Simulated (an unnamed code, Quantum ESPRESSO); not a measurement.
# Polarisability and absorbance of two-dimensional Te2Mo (model structure), part 3 of 4

Aim: how much light one layer of Te2Mo (model structure) absorbs, and at which energies. The cell was made here by substitution or stacking, whether or not such a phase is known. The cell is first relaxed with the unnamed code.

Quantum ESPRESSO 7.5; DFT, PBE, plane waves with norm-conserving potentials (PseudoDojo), scalar-relativistic, independent-particle optical response without local fields and without the non-local commutator.

So far. Step 3 (Ground state): There is a gap, 1.39 eV on this mesh (points off the mesh can give less), so no carriers' term is needed.

### 4. Ground state with the final occupations

Level of this step: DFT, PBE, plane waves with norm-conserving potentials (PseudoDojo), scalar-relativistic, ground state (Quantum ESPRESSO).

With the gap or the metal settled, the ground state is repeated with the fitting occupations, and the later steps take its density.

File scf.in:

```
&control
  calculation = 'scf'
  prefix = 'x'
  outdir = './tmp'
  pseudo_dir = './'
  verbosity = 'high'
/
&system
  ibrav = 0
  nat = 3
  ntyp = 2
  ecutwfc = 70
  occupations = 'fixed'
/
&electrons
  conv_thr = 1e-09
  electron_maxstep = 100
/
ATOMIC_SPECIES
  Te 1.0 Te.upf
  Mo 1.0 Mo.upf
CELL_PARAMETERS angstrom
  3.554847923692 -0.000000002814 0.000000000000
  -1.777423959408 3.078588609914 0.000000000000
  0.000000000000 0.000000000000 19.307631060000
ATOMIC_POSITIONS crystal
  Te 0.333333333333 0.666666666667 0.593638925800
  Te 0.333333333333 0.666666666667 0.406361074200
  Mo 0.000000000000 0.000000000000 0.500000000000
K_POINTS automatic
  7 7 1 0 0 0
```

Launch:

```
$ mpirun -n 4 pw.x -nk 4 -in scf.in
```

The log of the run:

```text
[banner, memory and clock lines left out]

     using ibrav=0 with symmetry is DISCOURAGED, use correct ibrav instead

     G-vector sticks info

     bravais-lattice index     =            0
     lattice parameter (alat)  =       6.7177  a.u.
     unit-cell volume          =    1425.9302 (a.u.)^3
     number of atoms/cell      =            3
     number of atomic types    =            2
     number of electrons       =        46.00
     number of Kohn-Sham states=           23
     kinetic-energy cutoff     =      70.0000  Ry
     charge density cutoff     =     280.0000  Ry
     scf convergence threshold =      1.0E-09
     mixing beta               =       0.7000
     number of iterations used =            8  plain     mixing
     Exchange-correlation= PBE
                           (   1   4   3   4   0   0   0)

     celldm(1)=   6.717689  celldm(2)=   0.000000  celldm(3)=   0.000000
     celldm(4)=   0.000000  celldm(5)=   0.000000  celldm(6)=   0.000000

     crystal axes: (cart. coord. in units of alat)
               a(1) = (   1.000000  -0.000000   0.000000 )
               a(2) = (  -0.500000   0.866025   0.000000 )
               a(3) = (   0.000000   0.000000   5.431352 )

     reciprocal axes: (cart. coord. in units 2 pi/alat)
               b(1) = (  1.000000  0.577350 -0.000000 )
               b(2) = (  0.000000  1.154701 -0.000000 )
               b(3) = ( -0.000000 -0.000000  0.184116 )

     ./Te.upf
     Pseudo is Norm-conserving + core correction, Zval = 16.0
     Generated using ONCVPSP code by D. R. Hamann
     Using radial grid of 1294 points,  6 beta functions with:
                l(1) =   0
                l(2) =   0
                l(3) =   1
                l(4) =   1
                l(5) =   2
                l(6) =   2

     ./Mo.upf
     Pseudo is Norm-conserving + core correction, Zval = 14.0
     Generated using ONCVPSP code by D. R. Hamann
     Using radial grid of 1640 points,  6 beta functions with:
                l(1) =   0
                l(2) =   0
                l(3) =   1
                l(4) =   1
                l(5) =   2
                l(6) =   2

     atomic species   valence    mass     pseudopotential
     Te               16.00     1.00000     Te( 1.00)
     Mo               14.00     1.00000     Mo( 1.00)

     12 Sym. Ops. (no inversion) found

                                    s                        frac. trans.

     [... symmetry matrices left out ...]
   Cartesian axes

     site n.     atom                  positions (alat units)
         1        Te     tau(   1) = (   0.0000000   0.5773503   3.2242621  )
         2        Te     tau(   2) = (   0.0000000   0.5773503   2.2070901  )
         3        Mo     tau(   3) = (   0.0000000   0.0000000   2.7156761  )

   Crystallographic axes

     site n.     atom                  positions (cryst. coord.)
         1        Te     tau(   1) = (  0.3333333  0.6666667  0.5936389  )
         2        Te     tau(   2) = (  0.3333333  0.6666667  0.4063611  )
         3        Mo     tau(   3) = (  0.0000000  0.0000000  0.5000000  )

     number of k points=     8
                       cart. coord. in units 2pi/alat
        k(    1) = (   0.0000000   0.0000000   0.0000000), wk =   0.0408163
        k(    2) = (   0.0000000   0.1649572   0.0000000), wk =   0.2448980
        k(    3) = (   0.0000000   0.3299144   0.0000000), wk =   0.2448980
        k(    4) = (   0.0000000   0.4948717   0.0000000), wk =   0.2448980
        k(    5) = (   0.1428571   0.2474358   0.0000000), wk =   0.2448980
        k(    6) = (   0.1428571   0.4123930   0.0000000), wk =   0.4897959
        k(    7) = (   0.1428571   0.5773503   0.0000000), wk =   0.2448980
        k(    8) = (   0.2857143   0.4948717   0.0000000), wk =   0.2448980

                       cryst. coord.
        k(    1) = (   0.0000000   0.0000000   0.0000000), wk =   0.0408163
        k(    2) = (   0.0000000   0.1428571   0.0000000), wk =   0.2448980
        k(    3) = (   0.0000000   0.2857143   0.0000000), wk =   0.2448980
        k(    4) = (   0.0000000   0.4285714   0.0000000), wk =   0.2448980
        k(    5) = (   0.1428571   0.1428571   0.0000000), wk =   0.2448980
        k(    6) = (   0.1428571   0.2857143   0.0000000), wk =   0.4897959
        k(    7) = (   0.1428571   0.4285714   0.0000000), wk =   0.2448980
        k(    8) = (   0.2857143   0.2857143   0.0000000), wk =   0.2448980

     Dense  grid:   112677 G-vectors     FFT dimensions: (  36,  36, 200)

     Initial potential from superposition of free atoms

     starting charge      45.9982, renormalised to      46.0000

     negative rho (up, down):  7.344E-05 0.000E+00
     Starting wfcs are   28 randomized atomic wfcs

     Self-consistent Calculation

     iteration #  1     ecut=    70.00 Ry     beta= 0.70
     Davidson diagonalization with overlap

------------------
     ethr =  1.00E-02,  avg # of iterations =  2.0

     Threshold (ethr) on eigenvalues was too large:
     Diagonalizing with lowered threshold

     Davidson diagonalization with overlap

------------------
     ethr =  3.04E-04,  avg # of iterations =  3.6

     negative rho (up, down):  1.487E-05 0.000E+00

     total energy              =    -559.97387974 Ry
     estimated scf accuracy    <       0.17352248 Ry

     iteration #  2     ecut=    70.00 Ry     beta= 0.70
     Davidson diagonalization with overlap

------------------
     ethr =  3.77E-04,  avg # of iterations =  7.1

     negative rho (up, down):  1.158E-05 0.000E+00

     total energy              =    -559.84402285 Ry
     estimated scf accuracy    <       1.15920873 Ry

     iteration #  3     ecut=    70.00 Ry     beta= 0.70
     Davidson diagonalization with overlap

------------------
     ethr =  3.77E-04,  avg # of iterations =  5.6

     negative rho (up, down):  5.124E-06 0.000E+00

     total energy              =    -560.02464184 Ry
     estimated scf accuracy    <       0.20094053 Ry

     iteration #  4     ecut=    70.00 Ry     beta= 0.70
     Davidson diagonalization with overlap

[...]
estimated scf accuracy    <       0.01128353 Ry

     iteration #  6     ecut=    70.00 Ry     beta= 0.70
     Davidson diagonalization with overlap

------------------
     ethr =  2.45E-05,  avg # of iterations =  2.2

     total energy              =    -560.04420109 Ry
     estimated scf accuracy    <       0.00369057 Ry

     iteration #  7     ecut=    70.00 Ry     beta= 0.70
     Davidson diagonalization with overlap

------------------
     ethr =  8.02E-06,  avg # of iterations =  5.2

     total energy              =    -560.04507592 Ry
     estimated scf accuracy    <       0.00113936 Ry

     iteration #  8     ecut=    70.00 Ry     beta= 0.70
     Davidson diagonalization with overlap

------------------
     ethr =  2.48E-06,  avg # of iterations =  2.1

     total energy              =    -560.04505784 Ry
     estimated scf accuracy    <       0.00036445 Ry

     iteration #  9     ecut=    70.00 Ry     beta= 0.70
     Davidson diagonalization with overlap

------------------
     ethr =  7.92E-07,  avg # of iterations =  5.4

     total energy              =    -560.04514935 Ry
     estimated scf accuracy    <       0.00006425 Ry

     iteration # 10     ecut=    70.00 Ry     beta= 0.70
     Davidson diagonalization with overlap

------------------
     ethr =  1.40E-07,  avg # of iterations =  2.0

     total energy              =    -560.04514102 Ry
     estimated scf accuracy    <       0.00005630 Ry

     iteration # 11     ecut=    70.00 Ry     beta= 0.70
     Davidson diagonalization with overlap

------------------
     ethr =  1.22E-07,  avg # of iterations =  3.1

     total energy              =    -560.04514408 Ry
     estimated scf accuracy    <       0.00000688 Ry

     iteration # 12     ecut=    70.00 Ry     beta= 0.70
     Davidson diagonalization with overlap

------------------
     ethr =  1.49E-08,  avg # of iterations =  5.2

     total energy              =    -560.04514637 Ry
     estimated scf accuracy    <       0.00000166 Ry

     iteration # 13     ecut=    70.00 Ry     beta= 0.70
     Davidson diagonalization with overlap

------------------
     ethr =  3.60E-09,  avg # of iterations =  2.4

     total energy              =    -560.04514609 Ry
     estimated scf accuracy    <       0.00000207 Ry

     iteration # 14     ecut=    70.00 Ry     beta= 0.70
     Davidson diagonalization with overlap

------------------
     ethr =  3.60E-09,  avg # of iterations =  2.0

     total energy              =    -560.04514608 Ry
     estimated scf accuracy    <       0.00000066 Ry

     iteration # 15     ecut=    70.00 Ry     beta= 0.70
     Davidson diagonalization with overlap

------------------
     ethr =  1.43E-09,  avg # of iterations =  3.9

     total energy              =    -560.04514612 Ry
     estimated scf accuracy    <       0.00000012 Ry

     iteration # 16     ecut=    70.00 Ry     beta= 0.70
     Davidson diagonalization with overlap

------------------
     ethr =  2.71E-10,  avg # of iterations =  5.2

     total energy              =    -560.04514615 Ry
     estimated scf accuracy    <       0.00000001 Ry

     iteration # 17     ecut=    70.00 Ry     beta= 0.70
     Davidson diagonalization with overlap

------------------
     ethr =  2.95E-11,  avg # of iterations =  3.4

     total energy              =    -560.04514615 Ry
     estimated scf accuracy    <          7.9E-09 Ry

     iteration # 18     ecut=    70.00 Ry     beta= 0.70
     Davidson diagonalization with overlap

------------------
     ethr =  1.72E-11,  avg # of iterations =  7.5

     total energy              =    -560.04514616 Ry
     estimated scf accuracy    <       0.00000005 Ry

     iteration # 19     ecut=    70.00 Ry     beta= 0.70
     Davidson diagonalization with overlap

------------------
     ethr =  1.72E-11,  avg # of iterations =  1.0

     total energy              =    -560.04514615 Ry
     estimated scf accuracy    <       0.00000005 Ry

     iteration # 20     ecut=    70.00 Ry     beta= 0.70
     Davidson diagonalization with overlap

------------------
     ethr =  1.72E-11,  avg # of iterations =  3.1

     total energy              =    -560.04514615 Ry
     estimated scf accuracy    <       0.00000002 Ry

     iteration # 21     ecut=    70.00 Ry     beta= 0.70
     Davidson diagonalization with overlap

------------------
     ethr =  1.72E-11,  avg # of iterations =  5.6

     End of self-consistent calculation

          k = 0.0000 0.0000 0.0000 ( 14023 PWs)   bands (ev):

   -59.3941 -35.2336 -35.2336 -35.2233 -35.2233 -35.1714 -35.1714 -35.1611
   -35.1611 -35.1511 -35.1424 -33.5379 -33.4092 -33.4092 -11.2293 -10.2929
    -3.5884  -0.3862  -0.3190  -0.3190   0.4511   0.4511   0.8796

     occupation numbers
     1.0000   1.0000   1.0000   1.0000   1.0000   1.0000   1.0000   1.0000
     1.0000   1.0000   1.0000   1.0000   1.0000   1.0000   1.0000   1.0000
     1.0000   1.0000   1.0000   1.0000   1.0000   1.0000   1.0000

          k = 0.0000 0.1650 0.0000 ( 14075 PWs)   bands (ev):

   -59.3927 -35.2317 -35.2296 -35.2261 -35.2198 -35.1729 -35.1721 -35.1659
   -35.1615 -35.1496 -35.1405 -33.5262 -33.4330 -33.4136 -10.9594 -10.1056
    -3.2959  -0.9099  -0.8492  -0.0991   0.1150   0.5468   0.8249

     occupation numbers
     1.0000   1.0000   1.0000   1.0000   1.0000   1.0000   1.0000   1.0000
     1.0000   1.0000   1.0000   1.0000   1.0000   1.0000   1.0000   1.0000
     1.0000   1.0000   1.0000   1.0000   1.0000   1.0000   1.0000

     [... further k points left out ...]

     highest occupied level (ev):     1.1796

!    total energy              =    -560.04514615 Ry
     estimated scf accuracy    <          8.6E-10 Ry

     The total energy is the sum of the following terms:
     one-electron contribution =   -2309.00323427 Ry
     hartree contribution      =    1155.78139112 Ry
     xc contribution           =    -119.21015432 Ry
     ewald contribution        =     712.38685132 Ry

     convergence has been achieved in  21 iterations

     XML data file, charge density, pseudopotentials, collected wavefunctions

```

Hardware: 4 MPI ranks of Arm Neoverse V1, shared host.

(Part 3 of 4 ends here.)

[Machine, clock, banner and «Message from routine» lines are left out of the logs.]

[Logs are printed without paths, hosts, clocks, repeated set-up lines and the standing remarks that a program may print on its own settings, such as how far it seeks lower states.]

[Hosts, paths, dates, database ids (printed as entryN), source tags and the programs' standing remarks are cut or masked in the printed files.]
